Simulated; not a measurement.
# ZnO (P6_3mc): V_Zn, q = 0

One charge state (0) of a vacancy in ZnO (P6_3mc), run in a cell of 72 host atoms with 1 Zn taken out.

Method: plane-wave PAW DFT, r2SCAN; relaxation and single points of a defect supercell.

## 1. Set-up

The cell holds 71 atoms: 35 Zn and 36 O. Its edges and angles: a = 9.414 Å, b = 9.414 Å, c = 10.112 Å, α = 90.0°, β = 90.0°, γ = 120.0°. It derives from ZnO (space group P6_3mc). Nearest the centre at fractional (0.444, 0.556, 0.500): O11 at 1.91 Å, O42 at 1.91 Å, O35 at 1.91 Å, O39 at 1.92 Å, Zn44 at 3.11 Å, Zn13 at 3.11 Å, Zn37 at 3.11 Å, Zn9 at 3.11 Å.

Structure file:

```xyz
71
Lattice="9.4135 0.0000 0.0000 -4.7068 8.1524 0.0000 0.0000 0.0000 10.1117" Properties=species:S:1:pos:R:3 pbc="T T T"
Zn    1.5689    0.9058    2.5300
Zn    0.0000    1.8116    0.0021
O     1.5689    0.9058    4.4486
O     0.0000    1.8116    1.9207
Zn    1.5689    0.9058    7.5859
Zn    0.0000    1.8116    5.0580
O     1.5689    0.9058    9.5044
O     0.0000    1.8116    6.9765
Zn    0.0000    3.6233    2.5300
Zn   -1.5689    4.5291    0.0021
O     0.0000    3.6233    4.4486
O    -1.5689    4.5291    1.9207
Zn    0.0000    3.6233    7.5859
Zn   -1.5689    4.5291    5.0580
O     0.0000    3.6233    9.5044
O    -1.5689    4.5291    6.9765
Zn   -1.5689    6.3407    2.5300
Zn   -3.1378    7.2466    0.0021
O    -1.5689    6.3407    4.4486
O    -3.1378    7.2466    1.9207
Zn   -1.5689    6.3407    7.5859
Zn   -3.1378    7.2466    5.0580
O    -1.5689    6.3407    9.5044
O    -3.1378    7.2466    6.9765
Zn    4.7068    0.9058    2.5300
Zn    3.1378    1.8116    0.0021
O     4.7068    0.9058    4.4486
O     3.1378    1.8116    1.9207
Zn    4.7068    0.9058    7.5859
Zn    3.1378    1.8116    5.0580
O     4.7068    0.9058    9.5044
O     3.1378    1.8116    6.9765
Zn    3.1378    3.6233    2.5300
Zn    1.5689    4.5291    0.0021
O     3.1378    3.6233    4.4486
O     1.5689    4.5291    1.9207
Zn    3.1378    3.6233    7.5859
O     3.1378    3.6233    9.5044
O     1.5689    4.5291    6.9765
Zn    1.5689    6.3407    2.5300
Zn    0.0000    7.2466    0.0021
O     1.5689    6.3407    4.4486
O     0.0000    7.2466    1.9207
Zn    1.5689    6.3407    7.5859
Zn    0.0000    7.2466    5.0580
O     1.5689    6.3407    9.5044
O     0.0000    7.2466    6.9765
Zn    7.8446    0.9058    2.5300
Zn    6.2757    1.8116    0.0021
O     7.8446    0.9058    4.4486
O     6.2757    1.8116    1.9207
Zn    7.8446    0.9058    7.5859
Zn    6.2757    1.8116    5.0580
O     7.8446    0.9058    9.5044
O     6.2757    1.8116    6.9765
Zn    6.2757    3.6233    2.5300
Zn    4.7068    4.5291    0.0021
O     6.2757    3.6233    4.4486
O     4.7068    4.5291    1.9207
Zn    6.2757    3.6233    7.5859
Zn    4.7068    4.5291    5.0580
O     6.2757    3.6233    9.5044
O     4.7068    4.5291    6.9765
Zn    4.7068    6.3407    2.5300
Zn    3.1378    7.2466    0.0021
O     4.7068    6.3407    4.4486
O     3.1378    7.2466    1.9207
Zn    4.7068    6.3407    7.5859
Zn    3.1378    7.2466    5.0580
O     4.7068    6.3407    9.5044
O     3.1378    7.2466    6.9765
```

Screening for the image-charge correction: ε∞ = (5.30, 5.30, 5.34), ε0 = (10.07, 10.07, 10.93), from a response run on this crystal (DFPT, PBEsol) at that run's own cell.

The relaxed host is scaled by −3.0 % along all axes; the dielectric constants are those of the unstrained host.

The cell's shortest repeat is 9.4 Å.

## 2. Relaxation, r2SCAN

Random displacements of about 0.05 Å break the site symmetry at the start, so that the relaxation can reach a distorted minimum if there is one. Forces are taken at one point at (¼, ¼, ¼).

The input, q0.relax/input.yaml:

```yaml
crystal:
  lattice:
    - [3.13784863, 0.0, 0.0]
    - [-1.56892431, 2.71745663, 0.0]
    - [0.0, 0.0, 5.05584225]
  atoms:
    - { symbol: Zn, position: [0.66666667, 0.33333333, 0.50041752] }
    - { symbol: Zn, position: [0.33333333, 0.66666667, 0.00041752] }
    - { symbol: O, position: [0.66666667, 0.33333333, 0.87989248] }
    - { symbol: O, position: [0.33333333, 0.66666667, 0.37989248] }
  supercell: [3, 3, 2]
  defects: [{ vacancy: 37 }]
basis:
  ecutwfc: 500
  xc_grid: 2
hamiltonian:
  xc: r2scan
  pseudopotentials: { kind: paw, paw: { folder: soft_1 } }
kpoints:
  mp_grid: { grid: [1, 1, 1], shift: [0.25, 0.25, 0.25] }
scf:
  occupations: { method: fixed }
  max_iter: 100
output:
  forces: true
  charged_corrections: { epsilon: [5.3, 5.3, 5.34], static_epsilon: [10.07, 10.07, 10.93] }
relax:
  f_tol: 0.02
  max_steps: 80
  random_displacement: { amplitude: 0.05, seed: 400 }
checkpoint:
  write: "../q0.relax.run"
  compress: false
  write_wavefunctions: true
  write_every: 100000
```

Started as:

```bash
dft run input.yaml --threads 4 --pin off --max-ram 15073MiB --backend cpu --events-out ev --progress --plain --runs-dir out
```

Numbers of over 12 decimals in the logs are rounded to 6 here.

Output:

```text
[... repeated set-up lines and file paths are left out, and long positions are rounded to six places ...]
Engine: dft, aarch64-unknown-linux-gnu
Pseudopotentials: kind: paw
Pseudopotential: Zn, paw, valence charge 12, recommended cutoff 500 eV (meta_gga), soft_1/Zn.paw
Pseudopotential: O, paw, valence charge 6, recommended cutoff 500 eV (meta_gga), soft_1/O.paw
Functional definition: r2SCAN
  parameter k0 = 0.174
  parameter k1 = 0.065
  parameter a1 = 4.9479
  exchange = r2scan_x(k0 = k0, k1 = k1, a1 = a1)
  correlation = r2scan_c
Crystal: 71 atoms, lattice volume = 775.998 Å³
Basis set: ecut = 500 eV, 19669 PW (Γ), exchange–correlation on 144×144×150 points (8 copies of the dense FFT grid, shifted against one another)
Bands: 389, of which v1, the nominal top of the filled ones, is band 318 counted from 1 (317 counted from 0)
Symmetry: 1 space group operations
k-points: 1
Non-local potential: Zn, projectors of the file, l = 0: 2, l = 1: 2, l = 2: 3, l = 3: 1
Non-local potential: O, projectors of the file, l = 0: 2, l = 1: 2, l = 2: 1
PAW form: soft (Blöchl's): semilocal exchange-correlation on the pseudo side does not see the compensation charge
PAW frozen core: Zn, regenerated for the run's functional (the file was generated under x = pbe(κ = 0.804, μ = 0.219515), c = pbe(β = 0.066725))
PAW frozen core: O, regenerated for the run's functional (the file was generated under x = pbe(κ = 0.804, μ = 0.219515), c = pbe(β = 0.066725))
PAW one-centre angular grid: Zn, 590 points (default); XC on 160 Gauss nodes
PAW one-centre angular grid: O, 302 points (default); XC on 160 Gauss nodes
Initial density: superposition of atomic densities (chi_scale 0.1, normalization cell, long waves kept (reshape's long-wave potential 0.40 eV rms))
Initial wavefunctions: pseudopotential atomic-orbital guess
Functional: x = r2scan, c = r2scan; τ floored in thin density (d = 2e-4 eV/Å³)
SCF iter   1: F=—  HF=-136898.488666 eV  |F-HF|=—  |Δ(HF+E_count)|=         —  Δρ=1.31e-1  dr2=7.55e1  dr2_τ=2.33e0  ethr=3.10e-3  ⟨swp⟩=5.0  Hψ=1737  notcnv=0  defer=69
preconditioner: auto → Resta (q_TF=auto, 2.639 Å⁻¹)  ε∞=5.7  [insulator: Δε(μ)=0.132 eV  Ē_g=15.449 eV  n_scr=236 (ndim 8)  ℏωp=33.6 eV  f_vac=0.005  ε∞_Penn≈5.7]
SCF iter   2: F=—  HF=-136882.716066 eV  |F-HF|=—  |Δ(HF+E_count)|=    1.58e1  Δρ=4.63e-2  dr2=1.72e1  dr2_τ=1.11e0  ethr=3.10e-3  ⟨swp⟩=3.0  Hψ=715  notcnv=0  defer=69
SCF iter   3: F=—  HF=-136882.253259 eV  |F-HF|=—  |Δ(HF+E_count)|=   4.63e-1  Δρ=4.10e-2  dr2=1.32e1  dr2_τ=1.10e0  ethr=2.71e-3  ⟨swp⟩=3.0  Hψ=713  notcnv=0  defer=67
SCF iter   4: F=—  HF=-136881.174491 eV  |F-HF|=—  |Δ(HF+E_count)|=    1.08e0  Δρ=2.79e-2  dr2=7.64e0  dr2_τ=3.48e-1  ethr=2.08e-3  ⟨swp⟩=2.0  Hψ=613  notcnv=0  defer=69
SCF iter   5: F=—  HF=-136881.360957 eV  |F-HF|=—  |Δ(HF+E_count)|=   1.86e-1  Δρ=2.59e-2  dr2=6.02e0  dr2_τ=4.37e-1  ethr=1.20e-3  ⟨swp⟩=2.0  Hψ=711  notcnv=0  defer=69
SCF iter   6: F=—  HF=-136881.161038 eV  |F-HF|=—  |Δ(HF+E_count)|=   2.00e-1  Δρ=1.49e-2  dr2=1.85e0  dr2_τ=6.73e-2  ethr=9.46e-4  ⟨swp⟩=2.0  Hψ=613  notcnv=0  defer=69
SCF iter   7: F=—  HF=-136881.136908 eV  |F-HF|=—  |Δ(HF+E_count)|=   2.41e-2  Δρ=1.30e-2  dr2=1.42e0  dr2_τ=7.58e-2  ethr=2.90e-4  ⟨swp⟩=2.0  Hψ=711  notcnv=0  defer=69
SCF iter   8: F=—  HF=-136881.134029 eV  |F-HF|=—  |Δ(HF+E_count)|=   2.88e-3  Δρ=1.41e-2  dr2=1.96e0  dr2_τ=4.20e-2  ethr=2.23e-4  ⟨swp⟩=2.0  Hψ=610  notcnv=0  defer=69
SCF iter   9: F=—  HF=-136881.147366 eV  |F-HF|=—  |Δ(HF+E_count)|=   1.33e-2  Δρ=8.33e-3  dr2=6.30e-1  dr2_τ=3.46e-2  ethr=2.23e-4  ⟨swp⟩=2.0  Hψ=327  notcnv=0  defer=69
SCF iter  10: F=—  HF=-136881.124079 eV  |F-HF|=—  |Δ(HF+E_count)|=   2.33e-2  Δρ=6.47e-3  dr2=3.91e-1  dr2_τ=7.55e-3  ethr=9.90e-5  ⟨swp⟩=2.0  Hψ=327  notcnv=0  defer=69
SCF iter  11: F=—  HF=-136881.107451 eV  |F-HF|=—  |Δ(HF+E_count)|=   1.66e-2  Δρ=4.66e-3  dr2=1.90e-1  dr2_τ=3.83e-3  ethr=6.15e-5  ⟨swp⟩=2.0  Hψ=425  notcnv=0  defer=64
SCF iter  12: F=—  HF=-136881.099046 eV  |F-HF|=—  |Δ(HF+E_count)|=   8.41e-3  Δρ=2.16e-3  dr2=3.28e-2  dr2_τ=1.27e-3  ethr=2.98e-5  ⟨swp⟩=2.0  Hψ=328  notcnv=0  defer=69
SCF iter  13: F=—  HF=-136881.099961 eV  |F-HF|=—  |Δ(HF+E_count)|=   9.15e-4  Δρ=4.69e-3  dr2=1.46e-1  dr2_τ=4.98e-3  ethr=5.16e-6  ⟨swp⟩=2.0  Hψ=612  notcnv=0  defer=69  recentre
SCF iter  14: F=—  HF=-136881.098034 eV  |F-HF|=—  |Δ(HF+E_count)|=   1.93e-3  Δρ=1.79e-3  dr2=2.67e-2  dr2_τ=6.53e-4  ethr=5.16e-6  ⟨swp⟩=2.0  Hψ=339  notcnv=0  defer=69
SCF iter  15: F=—  HF=-136881.097070 eV  |F-HF|=—  |Δ(HF+E_count)|=   9.64e-4  Δρ=2.06e-3  dr2=3.67e-2  dr2_τ=1.14e-3  ethr=4.20e-6  ⟨swp⟩=2.0  Hψ=326  notcnv=0  defer=64
SCF iter  16: F=—  HF=-136881.098867 eV  |F-HF|=—  |Δ(HF+E_count)|=   1.80e-3  Δρ=4.22e-3  dr2=1.71e-1  dr2_τ=6.22e-3  ethr=4.20e-6  ⟨swp⟩=2.0  Hψ=326  notcnv=0  defer=64  recentre
SCF iter  17: F=—  HF=-136881.097190 eV  |F-HF|=—  |Δ(HF+E_count)|=   1.68e-3  Δρ=1.99e-3  dr2=3.92e-2  dr2_τ=1.37e-3  ethr=4.20e-6  ⟨swp⟩=2.0  Hψ=326  notcnv=0  defer=64
SCF iter  18: F=—  HF=-136881.096775 eV  |F-HF|=—  |Δ(HF+E_count)|=   4.15e-4  Δρ=8.17e-4  dr2=6.28e-3  dr2_τ=1.85e-4  ethr=4.20e-6  ⟨swp⟩=1.0  Hψ=325  notcnv=0  defer=64
SCF iter  19: F=—  HF=-136881.096083 eV  |F-HF|=—  |Δ(HF+E_count)|=   6.93e-4  Δρ=3.59e-4  dr2=1.19e-3  dr2_τ=8.73e-5  ethr=9.88e-7  ⟨swp⟩=1.0  Hψ=325  notcnv=0  defer=64
SCF iter  20: F=—  HF=-136881.096091 eV  |F-HF|=—  |Δ(HF+E_count)|=   8.75e-6  Δρ=2.02e-4  dr2=3.10e-4  dr2_τ=2.07e-5  ethr=1.87e-7  ⟨swp⟩=1.0  Hψ=325  notcnv=0  defer=64
SCF iter  21: F=—  HF=-136881.096080 eV  |F-HF|=—  |Δ(HF+E_count)|=   1.09e-5  Δρ=3.20e-4  dr2=7.36e-4  dr2_τ=3.21e-5  ethr=4.87e-8  ⟨swp⟩=2.0  Hψ=608  notcnv=0  defer=64  recentre
SCF iter  22: F=—  HF=-136881.096079 eV  |F-HF|=—  |Δ(HF+E_count)|=   1.83e-6  Δρ=1.46e-4  dr2=1.54e-4  dr2_τ=2.27e-6  ethr=4.87e-8  ⟨swp⟩=1.0  Hψ=325  notcnv=0  defer=64
SCF iter  23: F=—  HF=-136881.096072 eV  |F-HF|=—  |Δ(HF+E_count)|=   6.36e-6  Δρ=1.17e-4  dr2=1.23e-4  dr2_τ=3.02e-6  ethr=2.42e-8  ⟨swp⟩=1.0  Hψ=325  notcnv=0  defer=64
SCF iter  24: F=—  HF=-136881.096071 eV  |F-HF|=—  |Δ(HF+E_count)|=   8.36e-7  Δρ=7.63e-5  dr2=5.80e-5  dr2_τ=2.19e-6  ethr=1.94e-8  ⟨swp⟩=1.0  Hψ=325  notcnv=0  defer=64
SCF iter  25: F=-136881.096066 eV  HF=-136881.096071 eV  |F-HF|=4.90e-6  |Δ(HF+E_count)|=   3.46e-7  Δρ=2.44e-5  dr2=5.61e-6  dr2_τ=8.01e-7  ethr=1.57e-9  ⟨swp⟩=2.0  Hψ=1004  notcnv=0
SCF 1 converged in 25 iterations: F = -136881.096066 eV  dr2 = 5.61e-6
  greatest PAW one-centre occupation: 0.988 electrons in one spin orbital (limit 2), on the Zn atom at site 13 (counted from 0), in its partial waves of l = 2
relax step   1: F+E_penalty+E_count = -136881.09606612 eV  Δ(F+E_penalty+E_count) = +0.000e0 eV  max|allowed force component| = 1.860e0 eV/Å  Δτ_max = 0.0000 Å  (25 SCF iters, dr2 threshold 1.00e-5 eV, accepted)
[... the SCF cycles and remarks between the steps are left out from here to the last step ...]
relax step   2: F+E_penalty+E_count = -136882.24186231 eV  Δ(F+E_penalty+E_count) = -1.146e0 eV  max|allowed force component| = 1.230e0 eV/Å  Δτ_max = 0.0453 Å  (15 SCF iters, dr2 threshold 1.00e-4 eV, accepted)
relax step   3: F+E_penalty+E_count = -136883.12564256 eV  Δ(F+E_penalty+E_count) = -8.838e-1 eV  max|allowed force component| = 7.049e-2 eV/Å  Δτ_max = 0.1023 Å  (11 SCF iters, dr2 threshold 9.45e-5 eV, accepted)
relax step   4: F+E_penalty+E_count = -136883.12632232 eV  Δ(F+E_penalty+E_count) = -6.798e-4 eV  max|allowed force component| = 9.726e-2 eV/Å  Δτ_max = 0.0317 Å  (14 SCF iters, accepted)
relax step   5: F+E_penalty+E_count = -136883.13123255 eV  Δ(F+E_penalty+E_count) = -4.910e-3 eV  max|allowed force component| = 2.924e-2 eV/Å  Δτ_max = 0.0304 Å  (13 SCF iters, dr2 threshold 5.91e-7 eV, accepted)
SCF iter   1: F=—  HF=-136883.131258 eV  |F-HF|=—  |Δ(HF+E_count)|=         —  Δρ=6.49e-4  dr2=1.88e-3  dr2_τ=9.68e-3  ethr=4.42e-6  ⟨swp⟩=5.0  Hψ=880  notcnv=0  defer=69
SCF iter   2: F=—  HF=-136883.132708 eV  |F-HF|=—  |Δ(HF+E_count)|=   1.45e-3  Δρ=5.65e-4  dr2=1.98e-3  dr2_τ=1.01e-4  ethr=2.96e-7  ⟨swp⟩=2.0  Hψ=712  notcnv=0  defer=69
SCF iter   3: F=—  HF=-136883.133017 eV  |F-HF|=—  |Δ(HF+E_count)|=   3.09e-4  Δρ=1.09e-3  dr2=9.58e-3  dr2_τ=4.14e-4  ethr=2.96e-7  ⟨swp⟩=2.0  Hψ=611  notcnv=0  defer=64  recentre
SCF iter   4: F=—  HF=-136883.132633 eV  |F-HF|=—  |Δ(HF+E_count)|=   3.84e-4  Δρ=2.75e-4  dr2=6.20e-4  dr2_τ=4.15e-5  ethr=2.96e-7  ⟨swp⟩=2.0  Hψ=611  notcnv=0  defer=64
SCF iter   5: F=—  HF=-136883.132609 eV  |F-HF|=—  |Δ(HF+E_count)|=   2.40e-5  Δρ=9.31e-5  dr2=6.62e-5  dr2_τ=5.34e-6  ethr=9.75e-8  ⟨swp⟩=2.0  Hψ=326  notcnv=0  defer=64
SCF iter   6: F=—  HF=-136883.132054 eV  |F-HF|=—  |Δ(HF+E_count)|=   5.55e-4  Δρ=4.21e-5  dr2=1.28e-5  dr2_τ=1.04e-6  ethr=1.04e-8  ⟨swp⟩=2.0  Hψ=608  notcnv=0  defer=64
SCF iter   7: F=—  HF=-136883.132056 eV  |F-HF|=—  |Δ(HF+E_count)|=   1.94e-6  Δρ=2.34e-5  dr2=4.63e-6  dr2_τ=1.92e-7  ethr=2.01e-9  ⟨swp⟩=2.0  Hψ=608  notcnv=0  defer=64
SCF iter   8: F=—  HF=-136883.132056 eV  |F-HF|=—  |Δ(HF+E_count)|=   4.33e-7  Δρ=9.94e-6  dr2=9.76e-7  dr2_τ=4.00e-8  ethr=7.28e-10  ⟨swp⟩=2.0  Hψ=608  notcnv=0  defer=64
SCF iter   9: F=—  HF=-136883.132056 eV  |F-HF|=—  |Δ(HF+E_count)|=   8.11e-8  Δρ=5.47e-6  dr2=2.56e-7  dr2_τ=1.09e-8  ethr=1.53e-10  ⟨swp⟩=2.0  Hψ=610  notcnv=0  defer=64
SCF iter  10: F=-136883.132056 eV  HF=-136883.132056 eV  |F-HF|=1.17e-8  |Δ(HF+E_count)|=   1.73e-8  Δρ=2.15e-6  dr2=3.64e-8  dr2_τ=2.00e-9  ethr=1.57e-11  ⟨swp⟩=4.0  Hψ=1035  notcnv=0
SCF 6 converged in 10 iterations: F = -136883.132056 eV  dr2 = 3.64e-8
relax step   6: F+E_penalty+E_count = -136883.13205640 eV  Δ(F+E_penalty+E_count) = -8.239e-4 eV  max|allowed force component| = 5.469e-3 eV/Å  Δτ_max = 0.0050 Å  (10 SCF iters, accepted)
NSCF: frozen V_eff on 1 k-points
the band table was solved once a step of the walk had ended and its energy, with any forces and stress, was formed, with the checks that follow a solve (1517 applications of the Hamiltonian). They found nothing against the state; [...]
iter 1 solved again at ethr=5.60e-12 eV; its pass at ethr=3.10e-3 eV (dr2=3.56e-8 eV) is discarded
SCF iter   1: F=—  HF=-136883.132056 eV  |F-HF|=—  |Δ(HF+E_count)|=         —  Δρ=2.15e-6  dr2=3.64e-8  dr2_τ=2.00e-9  ethr=5.60e-12  ⟨swp⟩=1.0  Hψ=1082  notcnv=0
SCF iter   2: F=-136883.132056 eV  HF=-136883.132056 eV  |F-HF|=2.65e-8  |Δ(HF+E_count)|=   4.51e-9  Δρ=1.99e-6  dr2=3.91e-8  dr2_τ=1.73e-9  ethr=5.60e-12  ⟨swp⟩=3.0  Hψ=996  notcnv=0
SCF 7 converged in 2 iterations: F = -136883.132056 eV  dr2 = 3.91e-8
NSCF: frozen V_eff on 1 k-points
the band table was solved once a step of the walk had ended and its energy, with any forces and stress, was formed, with the checks that follow a solve (1121 applications of the Hamiltonian). They found nothing against the state; [...]
SCF converged after 2 iterations
Free energy (F): -136883.132056 eV
Harris-Foulkes:  -136883.132056 eV  (|F-HF|=2.65e-8)
Internal energy: -136883.132056 eV  (E = F + TS)
E sigma→0 (E₀):  -136883.132056 eV
Fermi energy:    7.815994 eV
--- Per-component energies (eV) ---
  E_band       = 1304.340203
  E_kinetic    = 11288.228803
  E_local      = -76761.804077  (includes V_loc(G=0)·N_el)
  E_nonlocal   = 30979.168300
  E_hartree    = 28986.303643
  E_xc         = -5007.053528
  E_vxc        = -5479.358600  (∫ρ·V_xc dr)
  E_paw        = -73084.561709  (= ΣΔE_a)
  E_vpaw       = -17016.865056  (= ΣTr[D̂ρ^β])
  E_aug_tail   = 0.011350  (compensation charges beyond the density's cutoff)
  E_vtau       = 322.350654  (kinetic-family band-sum trace: ∫τ·v_τ [+ j·A + Jᵃ·Aᵃ] dr)
  E_ewald      = -53275.883367
  E_core_change = -7.541471  (= ΣΔE_core)
  E_smearing   = -0.000000  (= −TS)
  E_closure    = 0.000000  (closes the sum)
  Σ components = -136883.132056   (vs F -136883.132056, Δ=0.00e0)
--- Forces (eV/Å), atoms counted from 1 ---
  atom   1  Zn     0.00213209    -0.00127064    -0.00240606
  atom   2  Zn     0.00187053     0.00231860     0.00120024
  [... 6 atoms left out ...]
  atom   9  Zn     0.00071080    -0.00145557    -0.00379667
  [... 1 atom left out ...]
  atom  11  O      0.00411330    -0.00361068    -0.00281665
  [... 1 atom left out ...]
  atom  13  Zn    -0.00410473    -0.00422993    -0.00502908
  [... 19 atoms left out ...]
  atom  33  Zn    -0.00030116     0.00183757     0.00306727
  [... 1 atom left out ...]
  atom  35  O     -0.00142912     0.00292073    -0.00363922
  [... 1 atom left out ...]
  atom  37  Zn     0.00261835    -0.00116818    -0.00159557
  [... 1 atom left out ...]
  atom  39  O      0.00099028     0.00135034     0.00039403
  atom  40  Zn     0.00139476     0.00191384     0.00207707
  [... 1 atom left out ...]
  atom  42  O      0.00190903    -0.00321868    -0.00229689
  [... 1 atom left out ...]
  atom  44  Zn    -0.00210833     0.00470513    -0.00567198
  [... 27 atoms left out ...]
  max |Σ_I F_I| component: 1.33e-2 eV/Å
--- Band table (eV) ---
  k-point 0: bands = ["-11.7558", "-11.6420", "-11.5675", "-11.5299", [... 381 left out ...] "19.0802", "19.1961", "19.2900", "19.3149"]
--- Relaxed structure (6 steps of the walk, 6 accepted, 0 SCFs on fresh bases) ---
  F+E_penalty+E_count = -136883.13205640 eV   max|allowed force component| = 5.469e-3 eV/Å
  atoms:
    - { symbol: Zn, position: [0.222729, 0.113294, 0.249785] }
    - { symbol: Zn, position: [0.111808, 0.225799, 0.000162] }
    [... 6 atoms left out ...]
    - { symbol: Zn, position: [0.231511, 0.450370, 0.257032] }
    [... 1 atom left out ...]
    - { symbol: O, position: [0.225140, 0.446600, 0.441201] }
    [... 1 atom left out ...]
    - { symbol: Zn, position: [0.229741, 0.448339, 0.738608] }
    [... 19 atoms left out ...]
    - { symbol: Zn, position: [0.551353, 0.448748, 0.257602] }
    [... 1 atom left out ...]
    - { symbol: O, position: [0.557166, 0.443650, 0.441443] }
    [... 1 atom left out ...]
    - { symbol: Zn, position: [0.553855, 0.446601, 0.737531] }
    [... 1 atom left out ...]
    - { symbol: O, position: [0.445930, 0.555261, 0.682616] }
    - { symbol: Zn, position: [0.550485, 0.769348, 0.256623] }
    [... 1 atom left out ...]
    - { symbol: O, position: [0.555079, 0.777452, 0.440755] }
    [... 1 atom left out ...]
    - { symbol: Zn, position: [0.553201, 0.771457, 0.738304] }
    [... 27 atoms left out ...]
```

Run time: 4.1 min. Hardware: 4 threads of Arm Neoverse V2, shared host; peak memory 2.6 GiB.

The steps of the relaxation:

```csv
step,energy less that of the first step (eV),largest force component (eV/Å)
1,0.0000,1.8598
2,-1.1458,1.2299
3,-2.0296,0.0705
4,-2.0303,0.0973
5,-2.0352,0.0292
6,-2.0360,0.0055
```

The atoms that moved most (Å, from the sites as typed, ahead of the random displacement, the mean shift of all atoms taken out):

```csv
atom,dx,dy,dz,length
Zn44,0.006,-0.055,-0.118,0.131
Zn37,-0.028,0.014,-0.126,0.130
Zn13,0.051,0.028,-0.115,0.129
Zn34,-0.003,0.003,-0.117,0.117
O36,0.012,-0.005,-0.114,0.115
Zn33,-0.062,0.031,0.077,0.103
Zn9,0.058,0.045,0.071,0.102
Zn40,-0.010,-0.072,0.067,0.099
```

The largest force component ends at 0.0055 eV/Å, within the tolerance of 0.02 eV/Å. The energy fell by 2.04 eV, counted from the randomly displaced start.

The atoms nearest to the centre after the run:

```csv
atom,distance (Å)
O39,1.845
O11,1.885
O42,1.906
O35,1.925
Zn13,2.979
Zn44,2.982
Zn37,2.988
Zn33,3.009
Zn9,3.010
Zn40,3.017
Zn14,3.066
Zn6,3.068
```

(Continued in part 2 of 2.)

[Logs are printed without paths, hosts, clocks, repeated set-up lines and the standing remarks that a program may print on its own settings, such as how far it seeks lower states.]

[Hosts, paths, dates, database ids (printed as entryN), source tags and the programs' standing remarks are cut or masked in the printed files.]

[A defect's name tells the site on which it was built; relaxed atoms can leave that site.]

[For some hosts the program warned that the k-mesh of the response run may be too coarse for force constants and the static dielectric constant; such warnings are not shown here.]
